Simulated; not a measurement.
# Collinear magnetic orders of CuAgO2

Does CuAgO2 prefer parallel or opposed moments?

Calculated with an electronic-structure code; PBEsol with U = 6 eV on Cu d; plane-wave spin-polarised DFT, collinear, PAW, self-consistent single point; PAW set soft_1.

Most raw output is cut from this account.

**1. The starting structure**

The structure is orthorhombic, space group Pmmm (No. 47). Conventional cell: a = 2.816 Å, b = 3.354 Å, c = 5.404 Å, α = 90.00°, β = 90.00°, γ = 90.00°. Nearest to Cu lie 4 O at 1.88 Å. Nearest to Ag lie 4 O at 2.23 Å. Nearest to O lie 2 Cu at 1.88 Å and 2 Ag at 2.23 Å. Farther neighbours and most contacts between anions are not listed.

**2. Start 1: ferro +**

The first start has every moment pointing the same way.

Contents of input.yaml:

```yaml
crystal:
  lattice:
    - [2.81644281, 0.0, 0.0]
    - [0.0, 3.35389257, 0.0]
    - [0.0, 0.0, 5.40417723]
  atoms:
    - { symbol: Cu, position: [0.5, 0.5, 0.5], spin: 1.0 }
    - { symbol: Ag, position: [0.0, 0.0, 0.0] }
    - { symbol: O, position: [0.0, 0.5, 0.27084978] }
    - { symbol: O, position: [0.0, 0.5, 0.72915022] }
magnetization:
  spin_polarized: true
kpoints:
  mp_grid: { grid: [10, 8, 6] }
hamiltonian:
  xc: pbesol
  hubbard:
    sites: [{ species: Cu, l: d, u_eff: 6.0 }]
    projectors: ortho-atomic
  pseudopotentials: { kind: paw, paw: { folder: soft_1 }, xc_functional: pbe }
scf:
  occupations: { method: fermi_dirac, width: 0.05 }
checkpoint:
  write: ground.run
  compress: false
  write_wavefunctions: false
  write_every: 100000
```

Launch:

```bash
$ dft run input.yaml --threads 4 --pin off --max-ram 8192MiB --backend cpu --events-out ev --progress --plain --runs-dir out
```

Elapsed: 12 s, on 4 threads of Arm Neoverse V1, shared host; peak memory 0.58 GiB; 44 s of CPU time.

Site moment by atom:

| atom | site moment (μB) |
| --- | --- |
| Cu1 | 0.337 |
| Ag2 | -0.037 |
| O3 | 0.035 |
| O4 | 0.035 |

The run ends ferromagnetic, with moments up to 0.337 μB.

**3. Start 2: antiferro q=(1/2,1/2,1/2) +−**

Wavevectors q are in fractions of the reciprocal vectors of the first cell as typed.

Now an order with opposed moments, at the same cutoff and smearing.

The shells start from the occupation matrices of the lowest run so far, in the hope that the orders share one orbital state.

The cell is doubled to 8 atoms to hold this order.

Contents of input.yaml:

```yaml
crystal:
  lattice:
    - [5.63288562, 0.0, 0.0]
    - [2.81644281, 3.35389257, 0.0]
    - [2.81644281, 0.0, 5.40417723]
  atoms:
    - { symbol: Cu, position: [0.75, 0.5, 0.5], spin: 1.0 }
    - { symbol: Cu, position: [0.25, 0.5, 0.5], spin: -1.0 }
    - { symbol: Ag, position: [0.0, 0.0, 0.0] }
    - { symbol: Ag, position: [0.5, 0.0, 0.0] }
    - { symbol: O, position: [0.61457511, 0.5, 0.27084978] }
    - { symbol: O, position: [0.11457511, 0.5, 0.27084978] }
    - { symbol: O, position: [0.38542489, 0.5, 0.72915022] }
    - { symbol: O, position: [0.88542489, 0.5, 0.72915022] }
magnetization:
  spin_polarized: true
kpoints:
  mp_grid: { grid: [8, 8, 8] }
hamiltonian:
  xc: pbesol
  hubbard:
    occupation_matrices:
      a0_more:
        matrix:
          - [0.9939, 0.0, 0.0, -0.0061, 0.0]
          - [0.0, 0.8965, 0.0, 0.0, 0.0]
          - [0.0, 0.0, 0.9948, 0.0, 0.0]
          - [-0.0061, 0.0, 0.0, 0.9821, 0.0]
          - [0.0, 0.0, 0.0, 0.0, 0.9934]
      a0_less:
        matrix:
          - [0.9936, 0.0, 0.0, -0.0067, 0.0]
          - [0.0, 0.5972, 0.0, 0.0, 0.0]
          - [0.0, 0.0, 0.9947, 0.0, 0.0]
          - [-0.0067, 0.0, 0.0, 0.9807, 0.0]
          - [0.0, 0.0, 0.0, 0.0, 0.9933]
    sites:
      - { site: 0, l: d, u_eff: 6.0, starting_ns: [{ spin: up, occupation_matrix: a0_more }, { spin: down, occupation_matrix: a0_less }] }
      - { site: 1, l: d, u_eff: 6.0, starting_ns: [{ spin: up, occupation_matrix: a0_less }, { spin: down, occupation_matrix: a0_more }] }
    projectors: ortho-atomic
  pseudopotentials: { kind: paw, paw: { folder: soft_1 }, xc_functional: pbe }
scf:
  occupations: { method: fermi_dirac, width: 0.05 }
  lower_state_search: "off"
checkpoint:
  write: ground.run
  compress: false
  write_wavefunctions: false
  write_every: 100000
```

Run time: 17 s. Hardware: 4 threads; peak memory 1.1 GiB; 65 s of CPU time.

Site moment by atom:

| atom | site moment (μB) |
| --- | --- |
| Cu1 | 0.297 |
| Cu2 | -0.297 |
| Ag3 | 0.000 |
| Ag4 | 0.000 |
| O5 | 0.000 |
| O6 | 0.000 |
| O7 | 0.000 |
| O8 | 0.000 |

The run ends antiferromagnetic, with moments up to 0.297 μB, 1.58 meV an atom above the first run in free energy.

**4. Start 3: antiferro q=(0,1/2,0) +−**

The density is converged from the given moments; the state reached depends on that start.

To compare like with like, the orbital state of the lowest run so far is carried over.

The cell is doubled to 8 atoms to hold this order.

This run holds the same structure in another cell (a 5.633 → 2.816 Å, b 4.380 → 6.708 Å, c 6.094 → 5.404 Å, α 72.7 → 90.0°, β 62.5 → 90.0°, γ 50.0 → 90.0°).

input.yaml, the sections that differ from step 3:

```yaml
crystal:
  lattice:
    - [2.81644281, 0.0, 0.0]
    - [0.0, 6.70778514, 0.0]
    - [0.0, 0.0, 5.40417723]
  atoms:
    - { symbol: Cu, position: [0.5, 0.25, 0.5], spin: 1.0 }
    - { symbol: Cu, position: [0.5, 0.75, 0.5], spin: -1.0 }
    - { symbol: Ag, position: [0.0, 0.0, 0.0] }
    - { symbol: Ag, position: [0.0, 0.5, 0.0] }
    - { symbol: O, position: [0.0, 0.25, 0.27084978] }
    - { symbol: O, position: [0.0, 0.75, 0.27084978] }
    - { symbol: O, position: [0.0, 0.25, 0.72915022] }
    - { symbol: O, position: [0.0, 0.75, 0.72915022] }
kpoints:
  mp_grid: { grid: [10, 4, 6] }
# magnetization, hamiltonian, scf, checkpoint: as in step 3
```

Elapsed: 26 s, on 4 threads; peak memory 0.99 GiB.

Site moment by atom:

| atom | site moment (μB) |
| --- | --- |
| Cu1 | 0.315 |
| Cu2 | -0.315 |
| Ag3 | 0.000 |
| Ag4 | 0.000 |
| O5 | 0.053 |
| O6 | -0.053 |
| O7 | 0.053 |
| O8 | -0.053 |

The run ends antiferromagnetic, with moments up to 0.315 μB, 0.143 meV an atom above the first run in free energy.

**5. Start 4: antiferro q=(0,1/2,1/2) +−**

The shells start from the occupation matrices of the lowest run so far, in the hope that the orders share one orbital state.

The cell is doubled to 8 atoms to hold this order.

This run holds the same structure in another cell (c 5.404 → 6.360 Å, α 90.0 → 58.2°).

input.yaml, the sections that differ from step 4:

```yaml
crystal:
  lattice:
    - [2.81644281, 0.0, 0.0]
    - [0.0, 6.70778514, 0.0]
    - [0.0, 3.35389257, 5.40417723]
  atoms:
    - { symbol: Cu, position: [0.5, 0.0, 0.5], spin: 1.0 }
    - { symbol: Cu, position: [0.5, 0.5, 0.5], spin: -1.0 }
    - { symbol: Ag, position: [0.0, 0.0, 0.0] }
    - { symbol: Ag, position: [0.0, 0.5, 0.0] }
    - { symbol: O, position: [0.0, 0.11457511, 0.27084978] }
    - { symbol: O, position: [0.0, 0.61457511, 0.27084978] }
    - { symbol: O, position: [0.0, 0.88542489, 0.72915022] }
    - { symbol: O, position: [0.0, 0.38542489, 0.72915022] }
kpoints:
  mp_grid: { grid: [9, 5, 5] }
# magnetization, hamiltonian, scf, checkpoint: as in step 4
```

It took 17 s on 4 threads; peak memory 0.78 GiB.

The run ends antiferromagnetic, with moments up to 0.260 μB, 1.03 meV an atom above the first run in free energy.

**6. Start 5: antiferro q=(1/2,1/2,0) +−**

To compare like with like, the orbital state of the lowest run so far is carried over.

The cell is doubled to 8 atoms to hold this order.

This run holds the same structure in another cell (a 2.816 → 5.633 Å, b 6.708 → 4.380 Å, c 6.360 → 5.404 Å, α 58.2 → 90.0°, γ 90.0 → 50.0°).

input.yaml, the sections that differ from step 5:

```yaml
crystal:
  lattice:
    - [5.63288562, 0.0, 0.0]
    - [2.81644281, 3.35389257, 0.0]
    - [0.0, 0.0, 5.40417723]
  atoms:
    - { symbol: Cu, position: [0.0, 0.5, 0.5], spin: 1.0 }
    - { symbol: Cu, position: [0.5, 0.5, 0.5], spin: -1.0 }
    - { symbol: Ag, position: [0.0, 0.0, 0.0] }
    - { symbol: Ag, position: [0.5, 0.0, 0.0] }
    - { symbol: O, position: [0.75, 0.5, 0.27084978] }
    - { symbol: O, position: [0.25, 0.5, 0.27084978] }
    - { symbol: O, position: [0.75, 0.5, 0.72915022] }
    - { symbol: O, position: [0.25, 0.5, 0.72915022] }
kpoints:
  mp_grid: { grid: [8, 8, 5] }
# magnetization, hamiltonian, scf, checkpoint: as in step 5
```

Run time: 11 s. Hardware: 4 threads; peak memory 0.88 GiB; 42 s of CPU time.

The run ends antiferromagnetic, with moments up to 0.352 μB, 1.62 meV an atom below the first run in free energy.

**7. Start 6: ferro +**

An open shell under U can end in several orbital states, so this order is run again from the occupation matrices of the lowest run so far.

Contents of input.yaml:

```yaml
crystal:
  lattice:
    - [2.81644281, 0.0, 0.0]
    - [0.0, 3.35389257, 0.0]
    - [0.0, 0.0, 5.40417723]
  atoms:
    - { symbol: Cu, position: [0.5, 0.5, 0.5], spin: 1.0 }
    - { symbol: Ag, position: [0.0, 0.0, 0.0] }
    - { symbol: O, position: [0.0, 0.5, 0.27084978] }
    - { symbol: O, position: [0.0, 0.5, 0.72915022] }
magnetization:
  spin_polarized: true
kpoints:
  mp_grid: { grid: [10, 8, 6] }
hamiltonian:
  xc: pbesol
  hubbard:
    occupation_matrices:
      a0_more:
        matrix:
          - [0.9939, 0.0, 0.0, -0.0061, 0.0]
          - [0.0, 0.9023, 0.0, 0.0, 0.0]
          - [0.0, 0.0, 0.9946, 0.0, 0.0]
          - [-0.0061, 0.0, 0.0, 0.9822, 0.0]
          - [0.0, 0.0, 0.0, 0.0, 0.9935]
      a0_less:
        matrix:
          - [0.9936, 0.0, 0.0, -0.0068, 0.0]
          - [0.0, 0.5915, 0.0, 0.0, 0.0]
          - [0.0, 0.0, 0.9948, 0.0, 0.0]
          - [-0.0068, 0.0, 0.0, 0.9806, 0.0]
          - [0.0, 0.0, 0.0, 0.0, 0.993]
    sites:
      - { site: 0, l: d, u_eff: 6.0, starting_ns: [{ spin: up, occupation_matrix: a0_more }, { spin: down, occupation_matrix: a0_less }] }
    projectors: ortho-atomic
  pseudopotentials: { kind: paw, paw: { folder: soft_1 }, xc_functional: pbe }
scf:
  occupations: { method: fermi_dirac, width: 0.05 }
  lower_state_search: "off"
checkpoint:
  write: ground.run
  compress: false
  write_wavefunctions: false
  write_every: 100000
```

Elapsed: 9.1 s, on 4 threads; peak memory 0.57 GiB.

The run ends ferromagnetic, with moments up to 0.337 μB.

It ends on the same state as the earlier run of this order.

**8. Order 7, typed as antiferro q=(0,1/2,0) +−**

An open shell under U can end in several orbital states, so this order is run again from the occupation matrices of the lowest run so far.

Edit input.yaml of step 7 so:

```diff
@@ -3,9 +3,13 @@
     - [2.81644281, 0.0, 0.0]
-    - [0.0, 3.35389257, 0.0]
+    - [0.0, 6.70778514, 0.0]
     - [0.0, 0.0, 5.40417723]
   atoms:
-    - { symbol: Cu, position: [0.5, 0.5, 0.5], spin: 1.0 }
+    - { symbol: Cu, position: [0.5, 0.25, 0.5], spin: 1.0 }
+    - { symbol: Cu, position: [0.5, 0.75, 0.5], spin: -1.0 }
     - { symbol: Ag, position: [0.0, 0.0, 0.0] }
-    - { symbol: O, position: [0.0, 0.5, 0.27084978] }
-    - { symbol: O, position: [0.0, 0.5, 0.72915022] }
+    - { symbol: Ag, position: [0.0, 0.5, 0.0] }
+    - { symbol: O, position: [0.0, 0.25, 0.27084978] }
+    - { symbol: O, position: [0.0, 0.75, 0.27084978] }
+    - { symbol: O, position: [0.0, 0.25, 0.72915022] }
+    - { symbol: O, position: [0.0, 0.75, 0.72915022] }
 magnetization:
@@ -13,3 +17,3 @@
 kpoints:
-  mp_grid: { grid: [10, 8, 6] }
+  mp_grid: { grid: [10, 4, 6] }
 hamiltonian:
@@ -34,2 +38,3 @@
       - { site: 0, l: d, u_eff: 6.0, starting_ns: [{ spin: up, occupation_matrix: a0_more }, { spin: down, occupation_matrix: a0_less }] }
+      - { site: 1, l: d, u_eff: 6.0, starting_ns: [{ spin: up, occupation_matrix: a0_less }, { spin: down, occupation_matrix: a0_more }] }
     projectors: ortho-atomic
```

Elapsed: 27 s, on 4 threads; peak memory 0.99 GiB.

The run ends antiferromagnetic, with moments up to 0.315 μB, 0.143 meV an atom above the first run in free energy.

It ends on the same state as the earlier run of this order.

**9. Start 8: antiferro q=(0,1/2,1/2) +−**

The same order again, its shells started from the orbital state of the lowest run.

input.yaml, the sections that differ from step 8:

```yaml
crystal:
  lattice:
    - [2.81644281, 0.0, 0.0]
    - [0.0, 6.70778514, 0.0]
    - [0.0, 3.35389257, 5.40417723]
  atoms:
    - { symbol: Cu, position: [0.5, 0.0, 0.5], spin: 1.0 }
    - { symbol: Cu, position: [0.5, 0.5, 0.5], spin: -1.0 }
    - { symbol: Ag, position: [0.0, 0.0, 0.0] }
    - { symbol: Ag, position: [0.0, 0.5, 0.0] }
    - { symbol: O, position: [0.0, 0.11457511, 0.27084978] }
    - { symbol: O, position: [0.0, 0.61457511, 0.27084978] }
    - { symbol: O, position: [0.0, 0.88542489, 0.72915022] }
    - { symbol: O, position: [0.0, 0.38542489, 0.72915022] }
kpoints:
  mp_grid: { grid: [9, 5, 5] }
# magnetization, hamiltonian, scf, checkpoint: as in step 8
```

Elapsed: 20 s, on 4 threads; peak memory 0.77 GiB.

The run ends antiferromagnetic, with moments up to 0.260 μB, 1.03 meV an atom above the first run in free energy.

It ends on the same state as the earlier run of this order.

**10. Run 9 (antiferro q=(1/2,1/2,1/2) +−)**

The same order again, its shells started from the orbital state of the lowest run.

input.yaml, the sections that differ from step 9:

```yaml
crystal:
  lattice:
    - [5.63288562, 0.0, 0.0]
    - [2.81644281, 3.35389257, 0.0]
    - [2.81644281, 0.0, 5.40417723]
  atoms:
    - { symbol: Cu, position: [0.75, 0.5, 0.5], spin: 1.0 }
    - { symbol: Cu, position: [0.25, 0.5, 0.5], spin: -1.0 }
    - { symbol: Ag, position: [0.0, 0.0, 0.0] }
    - { symbol: Ag, position: [0.5, 0.0, 0.0] }
    - { symbol: O, position: [0.61457511, 0.5, 0.27084978] }
    - { symbol: O, position: [0.11457511, 0.5, 0.27084978] }
    - { symbol: O, position: [0.38542489, 0.5, 0.72915022] }
    - { symbol: O, position: [0.88542489, 0.5, 0.72915022] }
kpoints:
  mp_grid: { grid: [8, 8, 8] }
# magnetization, hamiltonian, scf, checkpoint: as in step 9
```

Elapsed: 19 s, on 4 threads; peak memory 1.1 GiB; 75 s of CPU time.

The run ends antiferromagnetic, with moments up to 0.297 μB, 1.58 meV an atom above the first run in free energy.

It ends on the same state as the earlier run of this order.

**11. The states side by side**

Lowest of the starts tried; no proof of the ground state. Ranking, by row:

| typed order | final state | order kept | energy over the lowest (meV an atom) | energy (meV a magnetic atom) | largest moment (μB) | net moment (μB a cell) | atoms |
| --- | --- | --- | --- | --- | --- | --- | --- |
| antiferro q=(1/2,1/2,0) +- | antiferromagnetic | yes | 0 | 0 | 0.352 | 0 | 8 |
| ferro + | ferromagnetic | yes | 1.62 | 6.48 | 0.337 | 0.395 | 4 |
| antiferro q=(0,1/2,0) +- | antiferromagnetic | yes | 1.763 | 7.054 | 0.315 | 0 | 8 |
| antiferro q=(0,1/2,1/2) +- | antiferromagnetic | yes | 2.655 | 10.62 | 0.26 | 0 | 8 |
| antiferro q=(1/2,1/2,1/2) +- | antiferromagnetic | yes | 3.197 | 12.79 | 0.297 | 0 | 8 |

**12. Against a Heisenberg model**

Couplings from a run on the lowest state (constrained moments), the nearest shells, then any above a tenth of the largest J:

| pair | distance (Å) | mean J (meV) | range within the shell (meV) |
| --- | --- | --- | --- |
| Cu–Cu | 2.82 | -1.49 | 0 |
| Cu–Cu | 3.35 | 1.27 | 0 |
| Cu–Cu | 4.38 | 0.0334 | 0 |
| Cu–Cu | 5.40 | 3.52 | 0 |
| Cu–Cu | 5.63 | 0.0220 | 0 |
| Cu–Cu | 6.09 | 0.333 | 0 |
| Cu–Cu | 6.36 | 0.115 | 0 |
| Cu–Cu | 6.56 | -0.521 | 0 |

With E = −Σ J e·e over ordered pairs, summed pair by pair out to 11.66 Å, the orders cost (meV a magnetic atom):

| typed order | self-consistent | from the couplings |
| --- | --- | --- |
| antiferro q=(1/2,1/2,0) +- | 0.0 | 0.0 |
| ferro + | 6.5 | 1.7 |
| antiferro q=(0,1/2,0) +- | 7.1 | 3.2 |
| antiferro q=(0,1/2,1/2) +- | 10.6 | 19.7 |
| antiferro q=(1/2,1/2,1/2) +- | 12.8 | 17.6 |

**13. Outcome**

| Property | Result |
| --- | --- |
| lowest state found | antiferromagnetic (typed antiferro q=(1/2,1/2,0) +−) |
| largest site moment in that state | 0.352 μB |
| net moment a cell in that state | 0 μB |
| next state | ferromagnetic, 6.48 meV a magnetic atom higher |

In words: Of the runs that finished, the antiferromagnetic state from the start «antiferro q=(1/2,1/2,0) +−» lies lowest, with moments up to 0.352 μB, 6.5 meV a magnetic atom below the next, a ferromagnetic state. A coupling run on the lowest state with moments reads a negative rotation (-9.2 meV a cell at q = (0.38, 0.12, 0.00) of its cell, a point of a coarse mesh), so another order, collinear or not, may lie lower; for orders in the ranking the self-consistent energies outweigh this reading. The couplings rank the orders otherwise than the self-consistent runs; why was not tested.

**Limits.** The k meshes of the cells are not all equivalent, which blurs small differences. Only free energies at a smearing of 0.05 eV are compared; with states at the Fermi level the differences shift at zero width. Only 5 distinct end states were reached, which is no proof of the ground state: further patterns and wavevectors are not in the ranking. The cell is a computed entry of a database, at its computed volume; whether it is the phase that this substance takes at low temperature was not checked, so the results belong to this structure alone. The program's own search for lower states was off in the run that this rests on. This state has no gap, for one spin at least. Whether the real crystal is a metal was not checked: correlation or a distortion that this level or cell lacks can open a gap in such compounds, and a U can create order in a metal.

[Logs and program files are shortened in this print: banners, set-up blocks, solver, clock and traceback lines can be left out without a mark of their own.]

[Logs are printed without paths, hosts, clocks, repeated set-up lines and the standing remarks that a program may print on its own settings, such as how far it seeks lower states.]

[Hosts, paths, dates, database ids (printed as entryN), source tags and the programs' standing remarks are cut or masked in the printed files.]

[Where a cell is said to come from a database of computed structures, the database is the Materials Project.]
